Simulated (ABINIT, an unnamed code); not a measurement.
# CsPbF3 (Pm-3m): G0W0 with ABINIT, start to end

Wanted: ground state, empty states, screening and self-energy for CsPbF3 (Pm-3m).

Method: PBEsol and many-body steps on it, plane waves, in ABINIT 10.8.3.

## Step 1: The starting structure

The structure is cubic, space group Pm-3m (No. 221). Conventional cell: a = 4.775 Å, b = 4.775 Å, c = 4.775 Å, α = 90.00°, β = 90.00°, γ = 90.00°. Nearest to Cs lie 12 F at 3.38 Å. Nearest to Pb lie 6 F at 2.39 Å. F has 2 Pb at 2.39 Å and 4 Cs at 3.38 Å nearest. Farther neighbours and most contacts between anions are not listed.

Coordinates:

```cif
data_structure
_symmetry_space_group_name_H-M 'P 1'
_symmetry_Int_Tables_number 1
_cell_length_a 4.7748
_cell_length_b 4.7748
_cell_length_c 4.7748
_cell_angle_alpha 90.000
_cell_angle_beta 90.000
_cell_angle_gamma 90.000
_cell_volume 108.86
loop_
_atom_site_label
_atom_site_type_symbol
_atom_site_fract_x
_atom_site_fract_y
_atom_site_fract_z
_atom_site_occupancy
Cs1 Cs 0.50000 0.50000 0.50000 1
Pb2 Pb 0.00000 0.00000 0.00000 1
F3 F 0.50000 0.00000 0.00000 1
F4 F 0.00000 0.50000 0.00000 1
F5 F 0.00000 0.00000 0.50000 1
```

The cell and positions come from the Crystallography Open Database and are kept as given unless a step says otherwise. Spin-orbit coupling is left out unless a step names it.

## Step 2: Ground state

This step: ABINIT 10.8.3; DFT, PBEsol, plane waves, norm-conserving pseudopotentials.

The ground-state density comes first.

run.abi reads:

```
acell 3*1.0 Angstrom
rprim 
  4.774800000000 0.000000000000 0.000000000000
  0.000000000000 4.774800000000 0.000000000000
  0.000000000000 0.000000000000 4.774800000000
ntypat 3
znucl 55 82 9
natom 5
typat 1 2 3 3 3
xred 
  0.500000000000 0.500000000000 0.500000000000
  0.000000000000 0.000000000000 0.000000000000
  0.500000000000 0.000000000000 0.000000000000
  0.000000000000 0.500000000000 0.000000000000
  0.000000000000 0.000000000000 0.500000000000
pp_dirpath "pseudos"
pseudos "Cs.upf, Pb.upf, F.upf"
ecut 36
ngkpt 4 4 4
nshiftk 1
shiftk 0 0 0
kptopt 1
chksymbreak 0
nband 28
occopt 1
tolvrs 1e-10
nstep 60
prtwf 0
optforces 0
optstress 0
indata_prefix "in"
outdata_prefix "out"
tmpdata_prefix "tmp"
```

Launch:

```bash
$ OMP_NUM_THREADS=1 mpirun -n 4 abinit run.abi > log
```

Numbers of over 12 decimals in the logs are rounded to 6 here.

Output:

```text
.Version 10.8.3 of ABINIT. v10.8.2 released Aug 2026.

 Symmetries : space group Pm -3 m (#221); Bravais cP (primitive cubic)
================================================================================
 Values of the parameters that define the memory need of the present run
     intxc =       0    ionmov =       0      iscf =       7    lmnmax =       8
     lnmax =       8     mgfft =      50  mpssoang =       4    mqgrid =    3001
     natom =       5  nloc_mem =       1    nspden =       1   nspinor =       1
    nsppol =       1      nsym =      48    n1xccc =    2501    ntypat =       3
    occopt =       1   xclevel =       2
-    mband =          28        mffmem =           1         mkmem =           3
       mpw =        7596          nfft =      125000          nkpt =          10
================================================================================
  Rough estimation (10% accuracy) of disk space for files :
================================================================================

--------------------------------------------------------------------------------
------------- Echo of variables that govern the present computation ------------
--------------------------------------------------------------------------------
 -outvars: echo values of preprocessed input variables --------
            acell      1.8897261259E+00  1.8897261259E+00  1.8897261259E+00 Bohr

      chksymbreak           0
             ecut      3.60000000E+01 Hartree
-          fftalg         312

              ixc     -116133
              kpt      0.00000000E+00  0.00000000E+00  0.00000000E+00
                       2.50000000E-01  0.00000000E+00  0.00000000E+00
                       5.00000000E-01  0.00000000E+00  0.00000000E+00
                       2.50000000E-01  2.50000000E-01  0.00000000E+00
                       5.00000000E-01  2.50000000E-01  0.00000000E+00
                       5.00000000E-01  5.00000000E-01  0.00000000E+00
                       2.50000000E-01  2.50000000E-01  2.50000000E-01
                       5.00000000E-01  2.50000000E-01  2.50000000E-01
                       5.00000000E-01  5.00000000E-01  2.50000000E-01
                       5.00000000E-01  5.00000000E-01  5.00000000E-01
         kptrlatt        4    0    0      0    4    0      0    0    4
          kptrlen      3.60922572E+01
P           mkmem           3
            natom           5
            nband          28
            ngfft          50      50      50
             nkpt          10
            nstep          60
             nsym          48
           ntypat           3
              occ      2.000000  2.000000  2.000000  2.000000  2.000000  2.000000
                       2.000000  2.000000  2.000000  2.000000  2.000000  2.000000
                       2.000000  2.000000  2.000000  2.000000  2.000000  2.000000
                       2.000000  2.000000  2.000000  2.000000  0.000000  0.000000
                       0.000000  0.000000  0.000000  0.000000
        optforces           0
        optstress           0
            prtwf           0
            rprim      4.7748000000E+00  0.0000000000E+00  0.0000000000E+00
                       0.0000000000E+00  4.7748000000E+00  0.0000000000E+00
[...]
spgroup         221

           tolvrs      1.00000000E-10

             xred      5.0000000000E-01  5.0000000000E-01  5.0000000000E-01
[...]
znucl       55.00000   82.00000    9.00000

================================================================================

 chkinp: Checking input parameters for consistency.

================================================================================
== DATASET  1 ==================================================================
-   mpi_nproc: 4, omp_nthreads: 1 (-1 if OMP is not activated)

--- !DatasetInfo
iteration_state: {dtset: 1, }
dimensions: {natom: 5, nkpt: 10, mband: 28, nsppol: 1, nspinor: 1, nspden: 1, mpw: 7596, }
cutoff_energies: {ecut:  36.0, pawecutdg:  -1.0, }
electrons: {nelect:   4.40000000E+01, charge:   0.00000000E+00, occopt:   1.00000000E+00, tsmear:   1.00000000E-02, }

 Real(R)+Recip(G) space primitive vectors, cartesian coordinates (Bohr,Bohr^-1):
 R(1)=  9.0230643  0.0000000  0.0000000  G(1)=  0.1108271  0.0000000  0.0000000
 R(2)=  0.0000000  9.0230643  0.0000000  G(2)=  0.0000000  0.1108271  0.0000000
 R(3)=  0.0000000  0.0000000  9.0230643  G(3)=  0.0000000  0.0000000  0.1108271
 Unit cell volume ucvol=  7.3461900E+02 bohr^3
 Angles (23,13,12)=  9.00000000E+01  9.00000000E+01  9.00000000E+01 degrees

 getcut: wavevector=  0.0000  0.0000  0.0000  ngfft=  50  50  50
         ecut(hartree)=     36.000   => boxcut(ratio)=   2.05163

--- Pseudopotential description ------------------------------------------------
- Cs Generated using ONCVPSP code by D. R. Hamann
- 55.00000   9.00000  180301                  znucl, zion, pspdat
12 -116133 3 -1 2384                          pspcod,pspxc,lmax,lloc,mmax
     nproj     2     2     2     2
  pspatm : epsatm=   22.12462466
         --- l  ekb(1:nproj) -->
[...]
pspatm: atomic psp has been read  and splines computed

- Pb Generated using ONCVPSP code by D. R. Hamann
- 82.00000  14.00000  180301                  znucl, zion, pspdat
12 -116133 2 -1 1678                          pspcod,pspxc,lmax,lloc,mmax
     nproj     2     2     2     0
  pspatm : epsatm=   44.32674817
         --- l  ekb(1:nproj) -->
[...]
pspatm: atomic psp has been read  and splines computed

- F Generated using ONCVPSP code by D. R. Hamann
-  9.00000   7.00000  180301                  znucl, zion, pspdat
12 -116133 2 -1 832                           pspcod,pspxc,lmax,lloc,mmax
     nproj     2     2     1     0
  pspatm : epsatm=    4.89824381
         --- l  ekb(1:nproj) -->
[...]
2   -2.394754
 pspatm: atomic psp has been read  and splines computed

   3.57042859E+03                                ecore*ucvol(ha*bohr**3)
--------------------------------------------------------------------------------

_setup2: Arith. and geom. avg. npw (full set) are    7573.266    7573.237

================================================================================

--- !BeginCycle
iteration_state: {dtset: 1, }
solver: {iscf: 7, nstep: 60, nline: 4, wfoptalg: 0, }
tolerances: {tolvrs: 1.00E-10, }

     iter   Etot(hartree)      deltaE(h)  residm     vres2
 ETOT  1  -166.89138287962    -1.669E+02 1.844E-01 3.584E+02
 ETOT  2  -167.43621729630    -5.448E-01 5.981E-02 1.564E+02
 ETOT  3  -167.50112332768    -6.491E-02 2.034E-02 5.784E+01
 ETOT  4  -167.51413284999    -1.301E-02 1.901E-03 2.214E+00
 ETOT  5  -167.51430611562    -1.733E-04 2.265E-03 2.173E-01
 ETOT  6  -167.51431619207    -1.008E-05 3.597E-04 7.176E-02
 ETOT  7  -167.51432223210    -6.040E-06 2.986E-04 6.254E-03
 ETOT  8  -167.51432326093    -1.029E-06 1.541E-04 6.365E-05
 ETOT  9  -167.51432327034    -9.408E-09 1.819E-04 9.874E-07
 ETOT 10  -167.51432327072    -3.813E-10 8.327E-05 3.244E-07
 ETOT 11  -167.51432327085    -1.288E-10 9.523E-05 1.170E-08
 ETOT 12  -167.51432327085     6.821E-13 4.108E-05 4.960E-10
 ETOT 13  -167.51432327084     1.131E-11 4.647E-05 2.966E-10
 ETOT 14  -167.51432327085    -1.009E-11 1.944E-05 1.062E-12

 At SCF step   14       vres2   =  1.06E-12 < tolvrs=  1.00E-10 =>converged.

--- !ResultsGS
iteration_state: {dtset: 1, }
comment   : Summary of ground state results
lattice_vectors:
- [  9.0230643,   0.0000000,   0.0000000, ]
- [  0.0000000,   9.0230643,   0.0000000, ]
- [  0.0000000,   0.0000000,   9.0230643, ]
lattice_lengths: [   9.02306,    9.02306,    9.02306, ]
lattice_angles: [ 90.000,  90.000,  90.000, ] # degrees, (23, 13, 12)
lattice_volume:   7.3461900E+02
convergence: {deltae: -1.009E-11, res2:  1.062E-12, residm:  1.944E-05, diffor:  0.000E+00, }
etotal    :  -1.67514323E+02
entropy   :   0.00000000E+00
fermie    :   1.12022587E-01
cartesian_stress_tensor: null
pressure_GPa: null
xred      :
- [  5.0000E-01,   5.0000E-01,   5.0000E-01, Cs]
- [  0.0000E+00,   0.0000E+00,   0.0000E+00, Pb]
- [  5.0000E-01,   0.0000E+00,   0.0000E+00,  F]
- [  0.0000E+00,   5.0000E-01,   0.0000E+00,  F]
- [  0.0000E+00,   0.0000E+00,   5.0000E-01,  F]
cartesian_forces: null
force_length_stats: {min: null, max: null, mean: null, }

 Integrated electronic density in atomic spheres:
 ------------------------------------------------
 Atom  Sphere_radius  Integrated_density
[...]
================================================================================

 ----iterations are completed or convergence reached----

 Mean square residual over all n,k,spin=   13.861E-08; max=  19.436E-06
 reduced coordinates (array xred) for    5 atoms
       0.500000000000      0.500000000000      0.500000000000
       0.000000000000      0.000000000000      0.000000000000
       0.500000000000      0.000000000000      0.000000000000
       0.000000000000      0.500000000000      0.000000000000
       0.000000000000      0.000000000000      0.500000000000
 rms dE/dt=  0.0000E+00; max dE/dt=  0.0000E+00; dE/dt below (all hartree)
    1       0.000000000000      0.000000000000      0.000000000000
    2       0.000000000000      0.000000000000      0.000000000000
    3       0.000000000000      0.000000000000      0.000000000000
    4       0.000000000000      0.000000000000      0.000000000000
    5       0.000000000000      0.000000000000      0.000000000000

 cartesian coordinates (angstrom) at end:
    1      2.387400     2.387400     2.387400
    2      0.000000     0.000000     0.000000
    3      2.387400     0.000000     0.000000
    4      0.000000     2.387400     0.000000
    5      0.000000     0.000000     2.387400
 length scales=  1.889726125908  1.889726125908  1.889726125908 bohr
              =  1.000000000000  1.000000000000  1.000000000000 angstroms
 prteigrs : about to open file out_EIG
 Fermi (or HOMO) energy (hartree) =   0.11202   Average Vxc (hartree)=  -0.33566
 Eigenvalues (hartree) for nkpt=  10  k points:
 kpt#   1, nband= 28, wtk=  0.01563, kpt=  0.0000  0.0000  0.0000 (reduced coord)
  -0.72134   -0.71385   -0.71385   -0.66591   -0.47475   -0.47475   -0.47475   -0.46440
  -0.46440   -0.18438   -0.18438   -0.18438   -0.10826   -0.09088   -0.09088   -0.09088
  -0.03058   -0.03058   -0.03058   -0.02532   -0.02532   -0.02532    0.27221    0.27707
   0.27707    0.34299    0.34299    0.34299
 prteigrs : prtvol=0 or 1, do not print more k-points.

--- !EnergyTerms
iteration_state     : {dtset: 1, }
comment             : Components of total free energy in Hartree
kinetic             :  8.81003726854934E+01
hartree             :  4.87714041539877E+01
xc                  : -4.29730431643980E+01
Ewald energy        : -1.02679344700023E+02
psp_core            :  4.86024535168682E+00
local_psp           : -1.44731587190783E+02
non_local_psp       : -1.88623704068092E+01
total_energy        : -1.67514323270845E+02
total_energy_eV     : -4.55829695225709E+03
band_energy         : -1.24209401751694E+01

== END DATASET(S) ==============================================================
================================================================================

 -outvars: echo values of variables after computation  --------
           etotal     -1.6751432327E+02
            nband          28
             nkpt          10
          spgroup         221
 [... the other variables as echoed above ...]

 Calculation completed.
```

The job ended after 34 s (4 MPI ranks of Arm Neoverse V2, shared host; peak memory 0.38 GiB; 2.2 min of CPU time).

This step gave:

```
total energy               : -4558.2970 eV
gap                        : 2.530 eV
k of the valence top       : 0.5, 0.5, 0.5
k of the conduction bottom : 0.5, 0.5, 0.5
least direct gap           : 2.530 eV
```

The gap is direct, at (0.500, 0.500, 0.500).

(Part 1 of 3 ends here.)

[Paths, hosts, dates, memory and timing lines, banners, echoed tables and standing remarks are left out of the program output.]

[Logs are printed without paths, hosts, clocks, repeated set-up lines and the standing remarks that a program may print on its own settings, such as how far it seeks lower states.]

[Runs of the session that timed out or met a known fault of the program may be left out.]

[Hosts, paths, dates, database ids (printed as entryN), source tags and the programs' standing remarks are cut or masked in the printed files.]

[G0W0 gaps are taken among the corrected bands and points alone; a level outside them can change the order at an edge.]

[Where the unnamed code stands beside ABINIT at settings called matched, ABINIT's density can come from a denser mesh and the files from another edition; pairs whose starting gaps differed by over 0.03 eV were left out, so agreement reads better than it is.]
